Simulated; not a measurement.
# Lattice dynamics of Li2O (R-3m), part 2 of 3

Task: relax Li2O (R-3m), then find its harmonic phonons.

DFT PBE, scalar-relativistic, plane waves, PAW.

So far. Step 4 (Relaxing to small forces for the phonons): The largest force component left is 0.64 meV/Å and the pressure is 0.001 GPa, within the tolerances set. The cell now holds 8.25 Å³/atom. Within 0.01 Å the structure now has space group Fm-3m, not the R-3m of the start. The relaxed cell has a = 4.626 Å (conventional setting).

### 5. Linear response at the zone centre

The zone centre comes first: it holds the modes that light can see, as far as symmetry allows. The response to a homogeneous field gives the Born charges and the dielectric tensor.

input.yaml

```yaml
crystal:
  lattice:
    - [1.6354877186, 0.9442492746, 2.6711472054]
    - [-1.6354877186, 0.9442492746, 2.6711472054]
    - [0.0, -1.8884985492, 2.6711472055]
  atoms:
    - { symbol: Li, position: [0.250011705, 0.250011705, 0.250011705] }
    - { symbol: Li, position: [0.749988295, 0.749988295, 0.749988295] }
    - { symbol: O, position: [0.0, 0.0, 0.0] }
kpoints:
  mp_grid: { grid: [8, 8, 8] }
hamiltonian:
  xc: pbe
scf:
  occupations: { method: fixed }
output:
  eigenvalues: true
phonons:
  method: dfpt
  dielectric: true
  rigid_motions: translations
```

The run is started by

```sh
$ dft run input.yaml --threads 4 --pin off --max-ram 7168MiB --backend cpu --events-out ev --progress --plain --runs-dir out
```

Numbers of over 12 decimals in the logs are rounded to 6 here.

Log:

```text
[...]
Crystal: 3 atoms, lattice volume = 24.750 Å³
Basis set: ecut = 420 eV, 531 PW (Γ), exchange–correlation on 48×48×48 points (8 copies of the dense FFT grid, shifted against one another)
Bands: 10, of which v1, the nominal top of the filled ones, is band 6 counted from 1 (5 counted from 0)
Symmetry: 12 space group operations
k-points: 150 of 512 (irreducible under 2 space group operations, time reversal used)
[...]
SCF iter   1: F=—  HF=-979.862847 eV  |F-HF|=—  |Δ(HF+E_count)|=         —  Δρ=4.86e-4  dr2=9.17e-6  ethr=1.77e-3  ⟨swp⟩=4.0  Hψ=7794  notcnv=0  defer=217
[...]
SCF iter   8: F=-979.862748 eV  HF=-979.862748 eV  |F-HF|=2.25e-11  |Δ(HF+E_count)|=  2.54e-10  Δρ=3.81e-7  dr2=2.98e-11  ethr=1.00e-12  ⟨swp⟩=4.8  Hψ=7848  notcnv=0
SCF 1 converged in 8 iterations: F = -979.862748 eV  dr2 = 2.98e-11
[...]
NSCF: frozen V_eff on 5 k-points
DFPT response loops at Γ: preconditioner auto → none (the input reference at scf.mixing.eps_inf says where Resta's filter doesn't serve); β = 0.50; Broyden in place of MSR1
SCF converged after 8 iterations
Free energy (F): -979.862748 eV
[...]
Internal energy: -979.862748 eV  (E = F + TS)
E sigma→0 (E₀):  -979.862748 eV
Fermi energy:    2.901213 eV
[...]
--- Band table (eV; the first three rows and the last of 150) ---
[...]
--- Phonons (Γ-DFPT): 4 representative perturbations + reference, on 150 of 512 k-points (Σ response iterations 14) ---
  k mesh reduced under 2 symmetry operations, with k and −k counted as one. Each operation leaves every solved perturbation unchanged. A smaller set is not considered because the run solves the response to a homogeneous field
  ASR residual: 4.775e-4 → 0.000e0 eV/Å²; symmetrization residual: 1.277e-4 eV/Å²
  ASR residual per site (eV/Å²): 7.51e-5 7.51e-5 4.77e-4
  Γ frequencies (cm⁻¹): 0.00 0.00 0.00 421.92 422.33 422.33 519.34 519.45 519.45
  ε∞ (high-frequency dielectric tensor):
        2.915859     0.000000     0.000000
        0.000000     2.915859     0.000000
        0.000000     0.000000     2.916194
  ε⁰ (static dielectric tensor: ions relaxed, cell fixed):
        7.831598    -0.000000    -0.000000
       -0.000000     7.831598     0.000000
       -0.000000     0.000000     7.841862
  ε⁰ − ε∞ (ionic part):
        4.915739    -0.000000    -0.000000
       -0.000000     4.915739     0.000000
       -0.000000     0.000000     4.925667
  softest optical mode at Γ: 421.92 cm⁻¹; the repairs (sum rule, projections) moved no ω² at Γ by more than (7.29 cm⁻¹)²
  Born effective charges Z* (e; rows j = field, columns β = displacement):
    site 0:
         0.90523    0.00000   -0.00000
         0.00000    0.90523    0.00000
         0.00000    0.00000    0.90527
    site 1:
         0.90523    0.00000   -0.00000
         0.00000    0.90523    0.00000
         0.00000    0.00000    0.90527
    site 2:
        -1.81045   -0.00000    0.00000
         0.00000   -1.81045   -0.00000
         0.00000   -0.00000   -1.81053
  Z* charge neutrality: 4.370e-6 e pre-enforcement
  k-mesh period / interband length: 26.2 Å / 1.11 Å = 23.52 at k = (0.0000, 0.0000, 0.0000), direct gap 5.235 eV — 14 or more, which is no proof of convergence
  optical modes at Γ without the LO–TO term, one row a degenerate level:
      ω (cm⁻¹)  modes    IR ((D/Å)²/amu)
        421.92      1            10.1756
        422.33      2            20.3494
        519.34      1             0.0000
        519.45      2             0.0000
  optical modes at Γ + LO–TO along q̂ = [1.0000, 0.0000, 0.0000]:
      ω (cm⁻¹)  modes    IR ((D/Å)²/amu)
        421.92      1            10.1756
        422.33      1            10.1747
        519.34      1             0.0000
        519.45      2             0.0000
        692.14      1            10.1747
  optical modes at Γ + LO–TO along q̂ = [0.0000, 1.0000, 0.0000]:
      ω (cm⁻¹)  modes    IR ((D/Å)²/amu)
        421.92      1            10.1756
        422.33      1            10.1747
        519.34      1             0.0000
        519.45      2             0.0000
        692.14      1            10.1747
  optical modes at Γ + LO–TO along q̂ = [0.0000, 0.0000, 1.0000]:
      ω (cm⁻¹)  modes    IR ((D/Å)²/amu)
        422.33      2            20.3494
        519.34      1             0.0000
        519.45      2             0.0000
        691.89      1            10.1756
```

The job ended after 6.3 s (4 threads of Arm Neoverse V1, shared host; peak memory 0.42 GiB; 23 s of CPU time).

This step gave:

| Item | Value |
| --- | --- |
| sum-rule residual before enforcement | 4.77e-4 eV/Å² |
| miss of the charge sum rule | 4.37e-6 e |
| point group | -3m |
| highest optical mode at the zone centre (no LO-TO term) | 519.5 cm⁻¹ |
| lowest optical zone-centre mode | 421.9 cm⁻¹ |
| mean high-frequency dielectric constant | 2.916 |
| largest Born charge (third of the trace) | -1.810 e |
| mean static dielectric constant | 7.835 |
| top of the zone-centre spectrum with the field | 692.1 cm⁻¹ |

Without the LO-TO term. Patterns of degenerate modes are one choice out of their space. Modes at Γ, with each element's share of the kinetic energy:

| mode | frequency (cm⁻¹) | symmetry | Li % | O % |
| --- | --- | --- | --- | --- |
| 1 | 0.0 | acoustic | 46 | 54 |
| 2 | 0.0 | acoustic | 46 | 54 |
| 3 | 0.0 | acoustic | 46 | 54 |
| 4 | 421.9 | T1u | 54 | 46 |
| 5 | 422.3 | T1u | 54 | 46 |
| 6 | 422.3 | T1u | 54 | 46 |
| 7 | 519.3 | T2g | 100 | 0 |
| 8 | 519.5 | T2g | 100 | 0 |
| 9 | 519.5 | T2g | 100 | 0 |

Displacements in mode 4 (421.9 cm⁻¹), the largest set to 1:
```
Li1  0.00  0.00 -1.00
Li2  0.00  0.00 -1.00
O3   0.00  0.00  0.87
```

Displacements in mode 5 (422.3 cm⁻¹), the largest set to 1:
```
Li1 -1.00  0.00  0.00
Li2 -1.00  0.00  0.00
O3   0.87  0.00  0.00
```

Optical modes at the zone centre, without and with the macroscopic field of the longitudinal modes; each column is sorted by frequency, so a row need not hold one and the same mode. Modes with and without the field, by row:

| rank among optical modes | no field (cm⁻¹) | q along (1, 0, 0) (cm⁻¹) | q along (0, 0, 1) (cm⁻¹) |
| --- | --- | --- | --- |
| 1 | 421.9 | 421.9 | 422.3 |
| 2 | 422.3 | 422.3 | 422.3 |
| 3 | 422.3 | 519.3 | 519.3 |
| 4 | 519.3 | 519.5 | 519.5 |
| 5 | 519.5 | 519.5 | 519.5 |
| 6 | 519.5 | 692.1 | 691.9 |

Born charge (rows field, columns displacement) (e), principal values of the symmetric part by kind of site:

| atom | atoms with these values | low | middle | high | mean |
| --- | --- | --- | --- | --- | --- |
| Li1 | 2 | 0.91 | 0.91 | 0.91 | 0.91 |
| O3 | 1 | -1.81 | -1.81 | -1.81 | -1.81 |

In full for O3:

```
-1.81  0.00  0.00
 0.00 -1.81  0.00
 0.00  0.00 -1.81
```

High-frequency dielectric tensor:

```
2.92 0.00 0.00
0.00 2.92 0.00
0.00 0.00 2.92
```

Static dielectric tensor (ions relaxed, fixed cell):

```
7.83 0.00 0.00
0.00 7.83 0.00
0.00 0.00 7.84
```

Transverse modes. Lines of the infrared spectrum (strongest = 100):

| position (cm⁻¹) | lines merged | relative intensity |
| --- | --- | --- |
| 422 | 2 | 100 |
| 519 | 1 | 0.0 |
| 520 | 1 | 0.0 |

Before it was imposed, the acoustic sum rule was missed by 4.8e-4 eV/Å² and the charge sum rule by 4.4e-6 e. Small misses are needed for a sound result but don't prove that mesh and cutoff are converged. The lowest optical mode is real, 422 cm⁻¹.

### 6. Phonons on a q mesh

Stability and thermal properties need the whole zone. Linear response on a 4×4×4 q mesh gives force constants as far as a supercell of that size would, and the tensors from the zone-centre run are typed in so that the long-range dipole term is interpolated apart.

input.yaml, the sections that differ from step 5:

```yaml
phonons:
  method: dfpt
  qmesh: [4, 4, 4]
  temperatures: { t_max: 1000, t_step: 50 }
  qpath:
    path:
      - [[0.0, 0.0, 0.0], [0.5, 0.50005078, 5.078e-05], [0.62501269, 0.62507617, 0.25006348]]
      - [[0.75003809, 0.37511427, 0.37507618], [0.0, 0.0, 0.0], [0.50002539, 0.50007618, 0.50005078], [0.75002539, 0.50010157, 0.25007618], [0.5, 0.50005078, 5.078e-05]]
    npoints: 10
  non_analytic_term:
    high_frequency_dielectric_tensor: [[2.9159, 0.0, 0.0], [0.0, 2.9159, 0.0], [0.0, 0.0, 2.9162]]
    born_effective_charges:
      - { species: Li, tensor: [[0.9052, 0.0, 0.0], [0.0, 0.9052, 0.0], [0.0, 0.0, 0.9053]] }
      - { species: Li, tensor: [[0.9052, 0.0, 0.0], [0.0, 0.9052, 0.0], [0.0, 0.0, 0.9053]] }
      - { species: O, tensor: [[-1.8105, 0.0, 0.0], [0.0, -1.8105, 0.0], [0.0, 0.0, -1.8105]] }
    source: "zone-centre run at this cell"
# crystal, kpoints, hamiltonian, scf, output: as in step 5
```

Log:

```text
Warning: phonons: the dynamical matrix that this run interpolates holds no multipole term above the dipole-dipole one, and a site of this crystal is no centre of inversion, so its interpolated transverse optical and acoustic branches and sound speeds can stay off near Gamma, and the density of states and the thermodynamics with them. What a run solves at a wave vector of phonons.qpoints, Gamma apart, where the deck admits one, is free of this, and under fd what a larger phonons.supercell samples
[...]
Crystal: 3 atoms, lattice volume = 24.750 Å³
Basis set: ecut = 420 eV, 531 PW (Γ), exchange–correlation on 48×48×48 points (8 copies of the dense FFT grid, shifted against one another)
Bands: 10, of which v1, the nominal top of the filled ones, is band 6 counted from 1 (5 counted from 0)
Symmetry: 12 space group operations
k-points: 65 of 512
[...]
SCF iter   1: F=—  HF=-979.862837 eV  |F-HF|=—  |Δ(HF+E_count)|=         —  Δρ=4.84e-4  dr2=8.95e-6  ethr=1.77e-3  ⟨swp⟩=4.0  Hψ=3384  notcnv=0  defer=88
[...]
SCF iter   9: F=-979.862748 eV  HF=-979.862748 eV  |F-HF|=3.41e-13  |Δ(HF+E_count)|=  1.22e-11  Δρ=6.56e-8  dr2=8.90e-13  ethr=1.00e-12  ⟨swp⟩=4.9  Hψ=2506  notcnv=0
SCF 1 converged in 9 iterations: F = -979.862748 eV  dr2 = 8.90e-13
[...]
DFPT response loops at q = (0, 0, 0) (fractional): preconditioner auto → none (the input reference at scf.mixing.eps_inf says where Resta's filter doesn't serve); β = 0.50; Broyden in place of MSR1
[...]
SCF converged after 9 iterations
Free energy (F): -979.862748 eV
[...]
Internal energy: -979.862748 eV  (E = F + TS)
E sigma→0 (E₀):  -979.862748 eV
Fermi energy:    2.901217 eV
[...]
--- Band table (eV; the first three rows and the last of 65) ---
[...]
--- Phonons (Γ-DFPT): 4 representative perturbations + reference (Σ response iterations 14) ---
  ASR residual: 1.531e-4 → 0.000e0 eV/Å²; symmetrization residual: 2.271e-6 eV/Å²
  ASR residual per site (eV/Å²): 7.31e-5 7.31e-5 1.53e-4
  Γ frequencies (cm⁻¹): 0.00 0.00 0.00 421.92 422.33 422.33 519.34 519.45 519.45
--- Phonons (arbitrary-q DFPT): 13 irreducible q on the 4×4×4 mesh ---
  q = [0.0000, 0.0000, 0.0000] (star 1, of the zone-centre solve; hermiticity 9.32e-7, symmetrization 1.50e-10): -0.00 -0.00 0.00 421.92 422.33 422.33 519.34 519.45 519.45
  q = [0.0000, 0.0000, 0.2500] (star 6, 6 solved perturbations on 288 of 512 k-point pairs; hermiticity 1.48e-7, symmetrization 3.28e-14): 183.94 183.97 257.83 424.46 424.79 497.12 497.24 519.71 652.07
[...]
q = [0.0000, 0.2500, 0.2500] (star 6, 4 solved perturbations in 1600 linear systems a pass and spin channel, the states on 512 of 512 k-point pairs; hermiticity 1.58e-6, symmetrization 1.28e-9): 173.01 173.11 326.85 396.77 397.01 398.54 547.23 547.29 699.65
[...]
sum rule: each row above includes the acoustic sum rule's correction from the zone centre's row sums; it moved no ω² by more than (1.69 cm⁻¹)²
  mesh force constants: q→R imaginary residual 8.40e-19; ASR residual 1.531e-4 → 0.000e0 eV/Å²; symmetrization residual 1.776e-15 eV/Å²
  interpolated dispersion: 63 rows × 9 modes
  density of states and harmonic sums: on the 24×24×24 q-mesh, interpolated from the force constants of a 4×4×4 supercell (with the dipole–dipole term of supplied tensors)
  largest difference from the sums on the solved wave vectors: F 8.81e-3 eV, S 1.29e-5 and C_V 3.96e-6 eV/K
  zero-point energy: 0.233994 eV/cell   skipped modes (ω ≤ 0): 3   left out of the sums: 2.41e-5 of the cell's modes: C_V's classical limit lies that fraction below 3 k_B per atom; for a crystal, a wire or a layer, F and S can be off by more, and a phonons.interpolated_qmesh denser along its periods is the remedy for the sampling
```

Wall time 86 s (4 threads); peak memory 0.62 GiB; 5.6 min of CPU time.

This step gave:

```
sum-rule residual before enforcement                    : 1.53e-4 eV/Å²
lowest frequency on the path                            : 0 cm⁻¹
highest frequency on the path or at a solved wavevector : 714.4 cm⁻¹
mean frequency                                          : 419.4 cm⁻¹
Debye temperature (second moment)                       : 819 K
logarithmic mean frequency                              : 394.7 cm⁻¹
lowest mode on the q mesh (acoustic modes at Γ apart)   : 173.0 cm⁻¹
zero-point energy per atom                              : 78 meV
heat capacity at 300 K                                  : 17.84 J/(mol atoms K)
vibrational entropy at 300 K                            : 13.08 J/(mol atoms K)
```

Frequencies (cm⁻¹) solved at each irreducible wavevector; negative means imaginary. Frequencies by wavevector, by row:

| q in reciprocal lattice units | star | mode 1 | mode 2 | mode 3 | mode 4 | mode 5 | mode 6 | mode 7 | mode 8 | mode 9 |
| --- | --- | --- | --- | --- | --- | --- | --- | --- | --- | --- |
| 0 0 0 | 1 | 0 | 0 | 0 | 421.9 | 422.3 | 422.3 | 519.3 | 519.5 | 519.5 |
| 0 0 0.25 | 6 | 183.9 | 184 | 257.8 | 424.5 | 424.8 | 497.1 | 497.2 | 519.7 | 652.1 |
| 0 0 -0.5 | 3 | 275 | 275.1 | 394.3 | 440.1 | 440.1 | 452.7 | 453 | 554.7 | 557.4 |
| 0 0.25 0.25 | 6 | 173 | 173.1 | 326.9 | 396.8 | 397 | 398.5 | 547.2 | 547.3 | 699.6 |
| 0 0.25 -0.5 | 12 | 275.1 | 292.7 | 313.4 | 369.3 | 375.4 | 442.8 | 536.4 | 563.6 | 659.1 |
| 0 0.25 -0.25 | 6 | 220 | 284.6 | 369.2 | 397 | 407.2 | 442.8 | 477.6 | 579.8 | 628.1 |
| 0 -0.5 -0.5 | 3 | 215.1 | 260.3 | 260.6 | 356.4 | 356.6 | 460.1 | 573.4 | 573.5 | 714.4 |
| 0.25 0.25 0.25 | 2 | 183.9 | 183.9 | 257.6 | 424.8 | 424.8 | 497.2 | 497.2 | 519.6 | 651.9 |
| 0.25 0.25 -0.5 | 6 | 219.9 | 284.7 | 369 | 397 | 407.4 | 442.7 | 477.7 | 579.8 | 628 |
| 0.25 0.25 -0.25 | 6 | 275.3 | 292.6 | 313.4 | 369.5 | 375.1 | 442.8 | 536.5 | 563.5 | 659.1 |
| 0.25 -0.5 -0.5 | 6 | 275.2 | 292.6 | 313.1 | 369.5 | 375.4 | 442.7 | 536.5 | 563.6 | 659.1 |
| 0.25 -0.5 -0.25 | 6 | 233.1 | 244.4 | 362.4 | 409.4 | 409.6 | 451 | 451 | 625.1 | 648 |
| -0.5 -0.5 -0.5 | 1 | 275 | 275 | 393.9 | 440.2 | 440.2 | 453 | 453 | 554.7 | 557.2 |

Interpolated from a 4×4×4 q mesh, with the LO-TO term (at Γ the limit along the path; where Γ stands inside the path, tables give the limit on arrival). Phonon branches along the path, in cm⁻¹:

| point | branch 1 | branch 2 | branch 3 | branch 4 | branch 5 | branch 6 | branch 7 | branch 8 | branch 9 |
| --- | --- | --- | --- | --- | --- | --- | --- | --- | --- |
| Γ | 0 | 0 | 0 | 422 | 422 | 519 | 520 | 520 | 692 |
| halfway | 173 | 173 | 327 | 397 | 397 | 398 | 547 | 547 | 700 |
| X | 215 | 260 | 261 | 356 | 357 | 460 | 573 | 574 | 714 |
| halfway | 219 | 274 | 280 | 352 | 370 | 454 | 566 | 573 | 702 |
| U | 227 | 311 | 326 | 339 | 396 | 440 | 544 | 574 | 671 |
| jump to K | 227 | 311 | 326 | 339 | 396 | 440 | 544 | 574 | 671 |
| halfway | 184 | 235 | 306 | 399 | 452 | 452 | 479 | 557 | 649 |
| Γ | 0 | 0 | 0 | 422 | 422 | 519 | 520 | 520 | 692 |
| halfway | 184 | 184 | 258 | 425 | 425 | 497 | 497 | 520 | 652 |
| L | 275 | 275 | 394 | 440 | 440 | 453 | 453 | 555 | 557 |
| halfway | 288 | 296 | 332 | 371 | 419 | 455 | 480 | 590 | 619 |
| W | 233 | 244 | 362 | 409 | 410 | 451 | 451 | 625 | 648 |
| halfway | 222 | 254 | 325 | 359 | 374 | 449 | 540 | 590 | 691 |
| X | 215 | 260 | 261 | 356 | 357 | 460 | 573 | 574 | 714 |

The phonon branches as a text plot (rows in cm⁻¹):

```
    700 |****************            *****                    ***
    670 |                **      ****     **                **
    640 |                  ******           **         *****
    610 |                                     **     *********
    580 |         **************                *  ****       ***
    551 |    *****      ***     **              ****          *
    521 |****              *      **************            **
    491 |  *                *** ****       ****     ***
    461 |   *       *****      ***             *************  ***
    432 |**  **   **     ******* ***********************   ***
    402 |  *******       ************            ***    *****
    372 |       ***** ***  ****                **  ***** *******
    342 |       *    *******   *              *      ****    * **
    313 |      * *       ****   *            *      **        *
    283 |    **        **    **                 ********       *
    253 |         *****        * *          * **        *********
    223 |   *    *  *********** *          * *           ********
    193 |       *              *****        *
    164 |      *                 ***      **
    134 |  * **                     *
    104 |   *                     ***    **
     74 | **                        **   *
     45 | *                          *  *
     15 |*                            **
         Γ           X  U|K            Γ         L        W     X
```

Tetrahedra on a 24×24×24 mesh, mean over bins of 10 cm-1. Interpolated from a 4×4×4 q mesh. Table of phonon density of states by wavenumber; read off at these points:

wavenumber (cm⁻¹), phonon density of states (1/cm⁻¹/cell) and a bar:
```
        5     0.0000 
       25     0.0000 
       45     0.0002 
       65     0.0004 
       85     0.0007 #
      105     0.0012 #
      125     0.0017 #
      135     0.0021 ##
      155     0.0029 ##
      175     0.0040 ###
      195     0.0056 #####
      215     0.0086 #######
      235     0.0221 ##################
      255     0.0222 ##################
      275     0.0211 #################
      295     0.0178 ###############
      315     0.0098 ########
      335     0.0181 ###############
      355     0.0189 ################
      365     0.0204 #################
      375     0.0345 ############################
      385     0.0312 ##########################
      405     0.0365 ##############################
      425     0.0185 ###############
      445     0.0314 ##########################
      465     0.0072 ######
      485     0.0155 #############
      505     0.0129 ###########
      525     0.0161 #############
      545     0.0162 #############
      565     0.0180 ###############
      575     0.0208 #################
      585     0.0158 #############
      595     0.0106 #########
      615     0.0079 ######
      635     0.0118 ##########
      655     0.0116 ##########
      675     0.0102 ########
      695     0.0065 #####
      715     0.0007 #
```

The partial phonon density of states has structure finer than the step of the table below, so its rows give means over 25 cm⁻¹, whole bins alone (the curve runs from -10 to 746 cm⁻¹). Peaks (cm⁻¹: height): Li 237.1: 0.0165, 408.2: 0.0161, 455.8: 0.0172, 574.6: 0.0188, 645.9: 0.0107; O 284.7: 0.00918, 398.7: 0.0209, 441.5: 0.0170.

Phonopy on the run's constants, 21x21x21 mesh, Gaussian sigma 5.4 cm-1. Interpolated from a 4×4×4 q mesh. Partial phonon density of states against wavenumber; means over each step; values in 1/cm⁻¹/cell:

| wavenumber (cm⁻¹) | Li | O |
| --- | --- | --- |
| 25 | 3.2e-5 | 3.8e-5 |
| 50 | 1.2e-4 | 1.3e-4 |
| 75 | 2.7e-4 | 3.0e-4 |
| 100 | 5.4e-4 | 6.1e-4 |
| 125 | 8.5e-4 | 9.3e-4 |
| 150 | 0.00133 | 0.00139 |
| 175 | 0.00207 | 0.00202 |
| 200 | 0.00339 | 0.00282 |
| 225 | 0.0109 | 0.00406 |
| 250 | 0.0161 | 0.00542 |
| 275 | 0.0122 | 0.00797 |
| 300 | 0.00878 | 0.00772 |
| 325 | 0.00646 | 0.00645 |
| 350 | 0.00786 | 0.0108 |
| 375 | 0.0110 | 0.0182 |
| 400 | 0.0149 | 0.0187 |
| 425 | 0.0132 | 0.0112 |
| 450 | 0.0156 | 0.0109 |
| 475 | 0.0124 | 0.00146 |
| 500 | 0.0127 | 4.2e-4 |
| 525 | 0.0151 | 1.8e-4 |
| 550 | 0.0162 | 5.7e-4 |
| 575 | 0.0172 | 1.0e-3 |
| 600 | 0.00948 | 7.3e-4 |
| 625 | 0.00852 | 0.00131 |
| 650 | 0.00992 | 0.00189 |
| 675 | 0.00798 | 0.00204 |
| 700 | 0.00457 | 7.8e-4 |
| 725 | 3.2e-4 | 1.2e-5 |

Harmonic thermodynamic functions per atom, from the density of states. Interpolated from a 4×4×4 q mesh. Thermodynamic functions, by row:

| T (K) | F_vib (meV/atom) | S (J/mol-atom/K) | C_V (J/mol-atom/K) |
| --- | --- | --- | --- |
| 0 | 78 | 0 | 0 |
| 50 | 77.98 | 0.13 | 0.464 |
| 100 | 77.67 | 1.318 | 3.85 |
| 200 | 73.65 | 6.842 | 12.69 |
| 300 | 63.29 | 13.08 | 17.84 |
| 400 | 46.8 | 18.61 | 20.48 |
| 500 | 24.99 | 23.36 | 21.93 |
| 600 | -1.39 | 27.43 | 22.78 |
| 700 | -31.7 | 30.99 | 23.32 |
| 800 | -65.48 | 34.13 | 23.69 |
| 900 | -102.3 | 36.94 | 23.94 |
| 1000 | -141.9 | 39.47 | 24.13 |

Harmonic mean-square displacement, third of the trace. Interpolated from a 4×4×4 q mesh. Mean square displacements, by row:

| T (K) | Li1 U_eq (Å²) | Li2 U_eq (Å²) | O3 U_eq (Å²) |
| --- | --- | --- | --- |
| 0 | 0.00628 | 0.00628 | 0.0032 |
| 100 | 0.00663 | 0.00663 | 0.00347 |
| 300 | 0.01014 | 0.01014 | 0.00574 |
| 600 | 0.01763 | 0.01763 | 0.0103 |

Symmetry leaves 13 wavevectors to solve. The lowest mode among them, the acoustic zeros apart, lies at q = (0, 0.25, 0.25) and is real, 173 cm⁻¹.

(Continued in part 3 of 3.)

[Logs are printed without paths, hosts, clocks, repeated set-up lines and the standing remarks that a program may print on its own settings, such as how far it seeks lower states.]

[Hosts, paths, dates, database ids (printed as entryN), source tags and the programs' standing remarks are cut or masked in the printed files.]
